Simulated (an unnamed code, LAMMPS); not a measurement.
**What do other settings change for aqueous NH4+ and triflate, 1.9 mol of salt per kg of water on h-BN at 400 K (164 atoms)?**

The cell holds 164 atoms: 32 B, 33 N, 32 O, 1 S, 1 C, 3 F and 62 H. Cell: a = 10.000 Å, b = 8.660 Å, c = 18.565 Å, α = 90.0°, β = 90.0°, γ = 90.0°. It derives from BN (2 layer(s) of h-BN, 4 x 2 rectangular cells, a = 2.5 A). 29 H2O, 1 NH4+, 1 triflate placed at random, at 1.12 g/cm³, on a fixed slab of 2 layer(s) of h-BN, 4 x 2 rectangular cells, a = 2.5 Å, filling the gap to the slab's periodic image; overlaps pushed apart, then 10 ps at 420 K with MMFF94 bonds, angles, torsions, charges and radii (Halgren, J. Comput. Chem. 17, 490 (1996)) in harmonic and 12-6 forms; SPC/E water (Berendsen, Grigera and Straatsma, J. Phys. Chem. 91, 6269 (1987)); UFF radii (Rappe et al., J. Am. Chem. Soc. 114, 10024 (1992)) and scaled formal charges on the fixed solid. Snapshot after 20 ps at 400 K and fixed volume. Regions: solid, 64 atoms (32 B and 32 N); liquid, 100 atoms (32 O, 1 S, 1 C, 3 F, 1 N and 62 H).

Geometry: as built.

Reference run: Kohn-Sham DFT, PBE+D3(BJ), PAW (set soft_2), plane waves (unnamed code), cutoff 750 eV, Γ point, gaussian smearing of 0.05 eV.

| Property | Result |
| --- | --- |
| r.m.s. force component | 0.523 eV/Å |
| gap (highest filled to lowest empty level) | 3.52 eV |
| SCF cycles | 10 |
| time | 12 s on 8 threads of Intel Xeon 6975P-C (Granite Rapids), shared host |

Q: Estimate how much each variant changes the results, and its time and memory.
- support functions medium
- support functions low
- support functions high
- support functions medium, radius 3.27 Å
- support functions medium, radius 3.54 Å
- support functions medium, radius 3.78 Å
- support functions medium, radius 4.05 Å
- support functions medium, radius 4.55 Å
- support functions medium, radius 5.06 Å

Differences are against the run with plane waves at 750 eV (Kohn-Sham DFT, PBE+D3(BJ), PAW (set soft_2), plane waves), whose r.m.s. force component is 0.523 eV/Å. Energies are set beside the reference only for runs with its functional, potentials and electron count. Times are for 8 threads of Intel Xeon 6975P-C (Granite Rapids), shared host.

| run | Δ force, r.m.s. (meV/Å) | share of r.m.s. force (%) | Δ energy (meV/atom) | Δ gap (eV) | cycles | time | host memory (GiB) |
| --- | --- | --- | --- | --- | --- | --- | --- |
| reference | - | - | - | - | 10 | 12 s | 4.9 |
| support functions medium | 1.53 | 0.293 | -0.562 | -2.0e-4 | 17 | 62 s | 5.3 |
| support functions low | 1.44 | 0.276 | -0.545 | 0.0018 | 15 | 47 s | 4.6 |
| support functions high | 1.41 | 0.269 | -0.622 | -3.0e-4 | 23 | 5.7 min | 15 |
| support functions medium, radius 3.27 Å | 1.56 | 0.298 | -0.562 | 0 | 17 | 59 s | 5.2 |
| support functions medium, radius 3.54 Å | 1.52 | 0.291 | -0.562 | -7.0e-4 | 17 | 73 s | 5.6 |
| support functions medium, radius 3.78 Å | 1.50 | 0.286 | -0.562 | -0.0022 | 18 | 85 s | 6.0 |
| support functions medium, radius 4.05 Å | 1.50 | 0.286 | -0.562 | -0.0017 | 18 | 1.7 min | 6.6 |
| support functions medium, radius 4.55 Å | 1.51 | 0.289 | -0.562 | -0.0018 | 18 | 2.4 min | 8.2 |
| support functions medium, radius 5.06 Å | 1.51 | 0.288 | -0.562 | -0.002 | 18 | 3.6 min | 10 |

Among numerical settings the force difference runs from 1.4 meV/Å (support functions high) to 1.6 meV/Å (support functions medium, radius 3.27 Å). At 164 atoms the fastest of the runs at a preset level, support functions low, takes 3.9 times the time of plane waves, in 15 SCF cycles against 10. Differences between support functions and plane waves include what basis error the plane-wave run still has. As the radius goes from 3.27 to 5.06 Å, the force difference goes from 1.6 to 1.5 meV/Å, and the time from 59 s to 3.6 min. 

[Hosts, paths, dates, database ids (printed as entryN), source tags and the programs' standing remarks are cut or masked in the printed files.]

[The MMFF94 radii named for the starting cell were scaled by 0.96; in molecules described by MMFF94, hydrogen bound to N, O or S took a small fixed 12-6 site in their place.]
